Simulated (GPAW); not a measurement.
Planning a run of GPAW 26.7.0 on CaO (Fm-3m). The input:

```python
import json
import numpy as np
from gpaw.mpi import world
from gpaw.response.g0w0 import G0W0

gw = G0W0('full.gpw',
    filename='gw',
    kpts=[0, 12],
    bands=(6, 10),
    ecut=75,
    nbands=40,
    integrate_gamma='WS',
    ppa=True,
    xc='rALDA',
    fxc_mode='GWG')
gw.calculate()
res = {mode: {k: v for k, v in r.items() if k != 'sigma_eskwn'}
       for mode, r in gw.all_results.items()}

if world.rank == 0:
    with open('result.json', 'w') as f:
        json.dump(res, f, default=lambda x: x.tolist())
```

```sh
mpirun -n 4 gpaw python run.py
```

The stored states that it reads are on a 6×6×6 mesh. Symmetry: Fm-3m, No. 225, cubic system. Conventional cell: a = 4.807 Å, b = 4.807 Å, c = 4.807 Å, α = 90.00°, β = 90.00°, γ = 90.00°. Nearest to Ca lie 6 O at 2.40 Å. Nearest to O lie 6 Ca at 2.40 Å. Farther neighbours and most contacts between anions are not listed.

How long will it take on 4 MPI ranks of Arm Neoverse V1, shared host, and how much memory?

It took 32 s; on shared hardware allow 16 s to 64 s. Peak host memory was 1.2 GiB.

The screening grows as filled bands × empty bands × pairs of k points, times the square of the screening basis for the matrix.

[Paths, hosts, dates, memory and timing lines, banners, echoed tables and standing remarks are left out of the program output.]

[Logs are printed without paths, hosts, clocks, repeated set-up lines and the standing remarks that a program may print on its own settings, such as how far it seeks lower states.]

[Runs of the session that timed out or met a known fault of the program may be left out.]

[Hosts, paths, dates, database ids (printed as entryN), source tags and the programs' standing remarks are cut or masked in the printed files.]
